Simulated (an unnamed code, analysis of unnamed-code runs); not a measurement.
# V_Si-P_Si (−1) in a 216-atom cell of Si (Fd-3m)

Aim: the structure, spin and electronic states of V_Si-P_Si in Si (Fd-3m) with charge −1. The model is a cell of 216 host atoms with 1 site emptied and 1 P put on a site of the host.

Method: plane-wave PAW DFT, r2SCAN; relaxation and single points of a defect supercell at fixed charge in a uniform background, in the unnamed code.

## (1) Starting point

The cell holds 215 atoms: 214 Si and 1 P. Its edges and angles: a = 16.333 Å, b = 16.333 Å, c = 16.333 Å, α = 90.0°, β = 90.0°, γ = 90.0°. It derives from Si (space group Fd-3m). Nearest the centre at fractional (0.375, 0.375, 0.375): P105 at 1.18 Å, Si16 at 2.97 Å, Si78 at 2.97 Å, Si31 at 2.97 Å, Si106 at 2.97 Å, Si108 at 2.97 Å, Si107 at 2.97 Å, Si35 at 4.03 Å. The cell carries charge −1.

The host's dielectric constants go in as inputs: 13.32 for the electrons alone, 13.32 with the ions, computed on the host (DFPT, PBEsol, on the r2SCAN cell), and a cell off the functional's own equilibrium shifts the ionic part.

The cell's shortest repeat is 16.3 Å.

The total moment is held at 2 μB.

## (2) Geometry, r2SCAN

Each atom starts 0.05 Å or so off its site in a random direction: a symmetric start keeps its symmetry, and would miss off-centre moves and Jahn–Teller distortions. Forces are taken at the zone centre alone. The cell holds 1 electron more than the neutral one, with a uniform background that keeps it neutral on the whole. The moment is locked at 2 μB to get this spin state; other moments, where tried, are runs of their own.

Contents of qm1_M2.relax_smeared/input.yaml:

```yaml
crystal:
  lattice:
    - [16.33273869, 0.0, 0.0]
    - [0.0, 16.33273869, 0.0]
    - [0.0, 0.0, 16.33273869]
  atoms:
    - { symbol: Si, position: [0.0, 0.0, 0.0] }
    - { symbol: Si, position: [0.0, 0.16666667, 0.16666667] }
[... 3 atom lines left out ...]
    - { symbol: Si, position: [0.08333333, 0.25, 0.25] }
    - { symbol: Si, position: [0.25, 0.08333333, 0.25] }
    - { symbol: Si, position: [0.25, 0.25, 0.08333333] }
[... 3 atom lines left out ...]
    - { symbol: Si, position: [0.16666667, 0.16666667, 0.33333333] }
[... 3 atom lines left out ...]
    - { symbol: Si, position: [0.25, 0.25, 0.41666667] }
[... 10 atom lines left out ...]
    - { symbol: Si, position: [0.16666667, 0.33333333, 0.16666667] }
[... 2 atom lines left out ...]
    - { symbol: Si, position: [0.08333333, 0.58333333, 0.25] }
    - { symbol: Si, position: [0.25, 0.41666667, 0.25] }
[... 1 atom line left out ...]
    - { symbol: Si, position: [0.0, 0.33333333, 0.33333333] }
[... 1 atom line left out ...]
    - { symbol: Si, position: [0.16666667, 0.33333333, 0.5] }
    - { symbol: Si, position: [0.16666667, 0.5, 0.33333333] }
    - { symbol: Si, position: [0.08333333, 0.41666667, 0.41666667] }
[... 1 atom line left out ...]
    - { symbol: Si, position: [0.25, 0.41666667, 0.58333333] }
    - { symbol: Si, position: [0.25, 0.58333333, 0.41666667] }
[... 33 atom lines left out ...]
    - { symbol: Si, position: [0.33333333, 0.16666667, 0.16666667] }
[... 3 atom lines left out ...]
    - { symbol: Si, position: [0.41666667, 0.25, 0.25] }
    - { symbol: Si, position: [0.58333333, 0.08333333, 0.25] }
[... 1 atom line left out ...]
    - { symbol: Si, position: [0.33333333, 0.0, 0.33333333] }
    - { symbol: Si, position: [0.33333333, 0.16666667, 0.5] }
[... 1 atom line left out ...]
    - { symbol: Si, position: [0.5, 0.16666667, 0.33333333] }
    - { symbol: Si, position: [0.41666667, 0.08333333, 0.41666667] }
    - { symbol: Si, position: [0.41666667, 0.25, 0.58333333] }
[... 1 atom line left out ...]
    - { symbol: Si, position: [0.58333333, 0.25, 0.41666667] }
[... 8 atom lines left out ...]
    - { symbol: Si, position: [0.33333333, 0.33333333, 0.0] }
    - { symbol: Si, position: [0.33333333, 0.5, 0.16666667] }
    - { symbol: Si, position: [0.5, 0.33333333, 0.16666667] }
[... 1 atom line left out ...]
    - { symbol: Si, position: [0.41666667, 0.41666667, 0.08333333] }
    - { symbol: Si, position: [0.41666667, 0.58333333, 0.25] }
    - { symbol: Si, position: [0.58333333, 0.41666667, 0.25] }
[... 1 atom line left out ...]
    - { symbol: P, position: [0.33333333, 0.33333333, 0.33333333] }
    - { symbol: Si, position: [0.33333333, 0.5, 0.5] }
    - { symbol: Si, position: [0.5, 0.33333333, 0.5] }
    - { symbol: Si, position: [0.5, 0.5, 0.33333333] }
    - { symbol: Si, position: [0.41666667, 0.58333333, 0.58333333] }
    - { symbol: Si, position: [0.58333333, 0.41666667, 0.58333333] }
    - { symbol: Si, position: [0.58333333, 0.58333333, 0.41666667] }
    - { symbol: Si, position: [0.33333333, 0.33333333, 0.66666667] }
[... 2 atom lines left out ...]
    - { symbol: Si, position: [0.5, 0.5, 0.66666667] }
    - { symbol: Si, position: [0.41666667, 0.41666667, 0.75] }
[... 11 atom lines left out ...]
    - { symbol: Si, position: [0.33333333, 0.66666667, 0.33333333] }
[... 1 atom line left out ...]
    - { symbol: Si, position: [0.5, 0.66666667, 0.5] }
[... 1 atom line left out ...]
    - { symbol: Si, position: [0.41666667, 0.75, 0.41666667] }
[... 43 atom lines left out ...]
    - { symbol: Si, position: [0.66666667, 0.33333333, 0.33333333] }
    - { symbol: Si, position: [0.66666667, 0.5, 0.5] }
[... 2 atom lines left out ...]
    - { symbol: Si, position: [0.75, 0.41666667, 0.41666667] }
[... 34 atom lines left out ...]
    - { symbol: Si, position: [0.91666667, 0.91666667, 0.75] }
  host:
    repeats: [3, 3, 3]
    atoms:
      - { symbol: Si, position: [0.0, 0.0, 0.0] }
      - { symbol: Si, position: [0.0, 0.5, 0.5] }
      # ... 6 more atoms of the perfect host
total_charge: -1
basis:
  ecutwfc: 500
  xc_grid: 2
hamiltonian:
  xc: r2scan
kpoints:
  mp_grid: { grid: [1, 1, 1] }
magnetization:
  spin_polarized: true
  initial_magnetization: 2
  spin_locking: { lock_magnetization: hard }
scf:
  occupations: { method: fermi_dirac, width: 0.01 }
  max_iter: 80
output:
  forces: true
  charged_corrections:
    epsilon: 13.32
    static_epsilon: 13.32
    defect_position: [0.375, 0.375, 0.375]
relax:
  f_tol: 0.01
  max_steps: 80
  random_displacement: { amplitude: 0.05, seed: 9506 }
checkpoint:
  write: "../qm1_M2.relax_smeared.run"
  compress: false
  write_wavefunctions: true
  write_every: 100000
```

On the command line:

```console
$ dft run input.yaml --threads 12 --pin off --max-ram 56524MiB --backend cuda --events-out ev --progress --plain --runs-dir out
```

Output:

```text
Warning: This run holds its total moment fixed (magnetization.spin_locking.lock_magnetization: hard) and mixes its density by anderson or broyden (scf.mixing.algorithm, typed or taken by auto). Slabs  [...]
Engine: dft, aarch64-unknown-linux-gnu
[...]
Pseudopotential: Si, paw, valence charge 4, recommended cutoff 500 eV (meta_gga), Si.paw
Pseudopotential: P, paw, valence charge 5, recommended cutoff 500 eV (meta_gga), P.paw
Functional definition: r2SCAN
[...]
Crystal: 215 atoms, lattice volume = 4356.894 Å³
Basis set: ecut = 500 eV, 110699 PW (Γ), exchange–correlation on 240×240×240 points (8 copies of the dense FFT grid, shifted against one another)
Bands: 647, of which v1, the nominal top of the filled ones, is band 431 counted from 1 (430 counted from 0)
[...]
SCF iter   2: F=—  HF=-137499.757690 eV  |F-HF|=—  |Δ(HF+E_count)|=   3.26e-2  Δρ=1.74e-2 (↑1.74e-2 ↓1.73e-2)  dr2=4.62e1  dr2_τ=2.98e-2  dr2_m=4.88e-3  M=2.000 μB ∫|m|=2.322 μB  β_m=1.20  ethr=3.10e- [...]
[...]
SCF iter  12: F=-137503.095671 eV  HF=-137503.095671 eV  |F-HF|=1.87e-8  |Δ(HF+E_count)|=   9.75e-7  Δρ=1.59e-6 (↑1.59e-6 ↓1.49e-6)  dr2=4.70e-7  dr2_τ=8.48e-10  dr2_m=1.08e-8  M=2.000 μB ∫|m|=2.492 μ [...]
SCF 1 converged in 12 iterations: F = -137503.095671 eV  dr2 = 4.70e-7
[...]
relax step   1: F+E_penalty+E_count = -137503.09567070 eV  Δ(F+E_penalty+E_count) = +0.000e0 eV  max|allowed force component| = 1.367e0 eV/Å  Δτ_max = 0.0000 Å  (12 SCF iters, dr2 threshold 2.50e-6 eV [...]
[...]
SCF 2 converged in 8 iterations: F = -137506.919625 eV  dr2 = 1.45e-5
[...]
relax step   6: F+E_penalty+E_count = -137507.21352584 eV  Δ(F+E_penalty+E_count) = -9.488e-4 eV  max|allowed force component| = 4.543e-3 eV/Å  Δτ_max = 0.0058 Å  (7 SCF iters, accepted)
[...]
SCF 7 converged in 2 iterations: F = -137507.213526 eV  dr2 = 1.85e-8
[...]
SCF converged after 2 iterations
[...]
```

Run time: 25 s. Hardware: 1 × NVIDIA GB200 with 12 threads of Arm Neoverse V2, shared host; peak memory 6.1 GiB; 68 s of CPU time.

The steps of the relaxation:

```
step  energy less that of the first step (eV)  largest force component (eV/Å)
   1                                   0.0000                          1.3669
   3                                  -4.0361                          0.2645
   5                                  -4.1169                          0.0386
   6                                  -4.1179                          0.0045
```

The atoms that moved most (Å, from the sites as typed, ahead of the random displacement, the mean shift of all atoms taken out):

```
 atom      dx      dy      dz  length
Si108  -0.098  -0.097   0.193   0.237
Si106   0.192  -0.096  -0.098   0.236
Si107  -0.095   0.189  -0.095   0.231
 Si39   0.080   0.028  -0.067   0.107
Si103  -0.067   0.028   0.079   0.107
Si102   0.028  -0.066   0.079   0.106
 Si40   0.079  -0.066   0.028   0.106
 Si86   0.027   0.078  -0.065   0.105
```

The largest force component ends at 0.0045 eV/Å, within the tolerance of 0.01 eV/Å. The energy fell by 4.12 eV, counted from the randomly displaced start.

Neighbours of the ideal centre at the end:

```
 atom  distance (Å)
 P105         1.146
Si108         2.792
Si106         2.792
Si107         2.799
 Si31         2.918
 Si78         2.921
 Si16         2.921
Si102         3.933
 Si40         3.933
 Si39         3.935
Si103         3.935
 Si86         3.939
 Si88         3.939
 Si98         3.963
 Si36         3.963
 Si99         3.965
```

## (3) Single point on the relaxed structure

This run also reports how far each state near the gap is spread, and the spin density at the nuclei.

Contents of qm1_M2.point/input.yaml:

```yaml
crystal:
  checkpoint: "../qm1_M2.relax_smeared.run"
  host: checkpoint
total_charge: -1
basis:
  ecutwfc: 500
  xc_grid: 2
hamiltonian:
  xc: r2scan
kpoints:
  mp_grid: { grid: [1, 1, 1] }
magnetization:
  spin_polarized: true
  initial_magnetization: 2
  spin_locking: { lock_magnetization: hard }
scf:
  occupations: { method: fermi_dirac, width: 0.01 }
  max_iter: 80
output:
  forces: true
  eigenvalues: true
  charged_corrections:
    epsilon: 13.32
    static_epsilon: 13.32
    defect_position: [0.375, 0.375, 0.375]
  eigenstates: { localisation: true }
  populations: true
  efg: {}
  band_densities: [{ bands: [v1, v1] }, { bands: [c1, c1] }]
  write_density: true
  write_potential: true
  volumetric_format: npy
checkpoint:
  read: "../qm1_M2.relax_smeared.run"
  write: "../qm1_M2.point.run"
  compress: false
  write_wavefunctions: false
  write_every: 100000
```

Output:

```text
[...]
crystal.checkpoint: the structure is that of <dir>, a `relax` run, at its step 6: its result, under r2scan at a charge of -1 e; 215 atoms read, 0 with a starting moment; crystal.structure_sha256 for t [...]
[...]
Crystal: 215 atoms, lattice volume = 4356.894 Å³
Basis set: ecut = 500 eV, 110699 PW (Γ), exchange–correlation on 240×240×240 points (8 copies of the dense FFT grid, shifted against one another)
[...]
SCF iter   1: F=—  HF=-137507.213526 eV  |F-HF|=—  |Δ(HF+E_count)|=         —  Δρ=3.09e-7 (↑3.00e-7 ↓3.09e-7)  dr2=1.84e-8  dr2_τ=2.93e-11  dr2_m=5.12e-11  M=2.000 μB ∫|m|=2.413 μB  β_m=1.20  ethr=6.7 [...]
[...]
spin=Collinear: Resta preconditioning applied to the charge; magnetization (m = ρ↑ − ρ↓) channel mixes plain (no charge-response kernel on spin).
[...]
SCF 1 converged in 2 iterations: F = -137507.213526 eV  dr2 = 1.13e-8
[...]
SCF converged after 2 iterations
[...]
spilling = 0.009953 (of n_electrons = 862.000000)
--- Band densities, each state counted as filled ---
[...]
```

The job ended after 27 s (1 × NVIDIA GB200 with 12 threads; peak memory 4.6 GiB).

States next to the filling edge at the first k-point, on the run's own zero (eigenstates.tsv). The participation number counts the atoms that a state is spread over, of 215; bands count from 0.

```
spin  band  energy (eV)  occupation  participation  largest share on  share
down   424        5.463        1.00          139.8             Si111   0.02
down   425        5.502        1.00          123.0             Si128   0.02
down   426        5.748        1.00           50.2              P105   0.10
down   427        5.969        1.00          198.6             Si108   0.01
down   428        5.969        1.00          198.5             Si107   0.01
down   429        6.137        1.00           93.8              P105   0.06
down   430        6.937        0.00          181.4               Si5   0.01
down   431        6.939        0.00          168.4               Si5   0.01
down   432        6.939        0.00          167.1              Si53   0.01
down   433        6.941        0.00          170.1               Si1   0.01
down   434        6.941        0.00          170.5               Si1   0.01
  up   426        5.646        1.00           40.5              P105   0.13
  up   427        5.916        1.00          144.6             Si107   0.04
  up   428        5.917        1.00          145.7             Si108   0.03
  up   429        6.091        1.00          143.5              P105   0.04
  up   430        6.437        1.00           14.3             Si107   0.23
  up   431        6.440        1.00           14.2             Si108   0.19
  up   432        6.934        0.00          181.6               Si5   0.01
  up   433        6.936        0.00          166.4               Si5   0.01
  up   434        6.937        0.00          165.7              Si53   0.01
  up   435        6.941        0.00          177.4               Si1   0.01
  up   436        6.942        0.00          169.7               Si1   0.01
```

Under r2SCAN at the zone centre alone, the highest filled state is spin up, spread over 14 of 215 atoms, and the lowest empty one, 0.49 eV above it, is spin up, spread over 182 of 215 atoms.

The largest moments in the atoms' spheres: Si107 0.17, Si106 0.17, Si108 0.17, Si39 0.02, Si103 0.02, Si40 0.02 μB.

Isotropic hyperfine couplings from the contact spin densities (Fermi contact term with core polarisation, no dipolar part), the largest:

```
 atom  isotope  distance from the centre (Å)  contact spin density (e/Å³)  A (MHz)
Si108     29Si                          2.79                         3.98   -262.0
Si106     29Si                          2.79                         3.98   -261.8
Si107     29Si                          2.80                         3.96   -260.8
 Si92     29Si                          6.15                        0.226    -14.9
Si153     29Si                          6.15                        0.226    -14.9
 Si44     29Si                          6.15                        0.225    -14.8
Si169     29Si                          6.15                        0.225    -14.8
 Si59     29Si                          6.15                        0.224    -14.8
Si122     29Si                          6.15                        0.224    -14.8
Si103     29Si                          3.93                        0.209    -13.8
```

From the caveats of place-levels on the r2SCAN run of this state at the zone centre alone, each cut to its opening words:

- charge −1 (2 μB): its only k-point is the zone centre, where a defect's energies can be off by tenths of an eV or more
- charge −1 (2 μB): flagged: stability check not made

## (4) What came out

| Quantity | Value |
| --- | --- |
| charge | −1 |
| total moment | 2.00 μB, locked in the input |
| energy gained in the first finished relaxation of this state as set up | 4.12 eV, from the randomly displaced start |
| largest displacement from the ideal sites | 0.24 Å |
| atoms nearest to the centre | P 1.15, Si 2.79, Si 2.79, Si 2.80, Si 2.92, Si 2.92, Si 2.92 Å |
| correction by place-levels, image charge and alignment (r2SCAN) | 0.15 eV |
| highest filled state at the first k-point | spin up, spread over 14 of 215 atoms |
| lowest empty state at the first k-point | 0.49 eV above it, spin up, spread over 182 of 215 atoms |
| largest contact hyperfine coupling | -262 MHz (29Si, Si108) |

What this shows: At charge −1 the cell relaxes by 4.12 eV from its start (a figure that depends in part on that start) in its first finished relaxation; after the last one (r2SCAN) atoms stand up to 0.24 Å from the ideal sites; at the first k-point the highest filled state is spread over 14 of 215 atoms and the lowest empty one lies 0.49 eV above it. place-levels (r2SCAN) holds charge −1 at 2 μB (lowest) and 0 μB (0.02 eV over the lowest), and puts (0/−1) at 0.67 eV above the valence top, with a gap of 0.77 eV. The energy fell by 4.118 eV from the randomly displaced start; against the sites as typed, Si108 ends farthest off, by 0.24 Å, once the mean shift is taken out. Against a neutral run at the same places, place-levels reads the difference in charge as narrow (2.55 Å where it is widest against the cell, wide from 2.83 Å); the carrier so read can be that of either run. Keep in mind: r2SCAN makes the gap too small and tends to spread out bound carriers.

[Logs are printed without paths, hosts, clocks, repeated set-up lines and the standing remarks that a program may print on its own settings, such as how far it seeks lower states.]

[Hosts, paths, dates, database ids (printed as entryN), source tags and the programs' standing remarks are cut or masked in the printed files.]

[A defect's name tells the site on which it was built; relaxed atoms can leave that site.]

[For some hosts the program warned that the k-mesh of the response run may be too coarse for force constants and the static dielectric constant; such warnings are not shown here.]
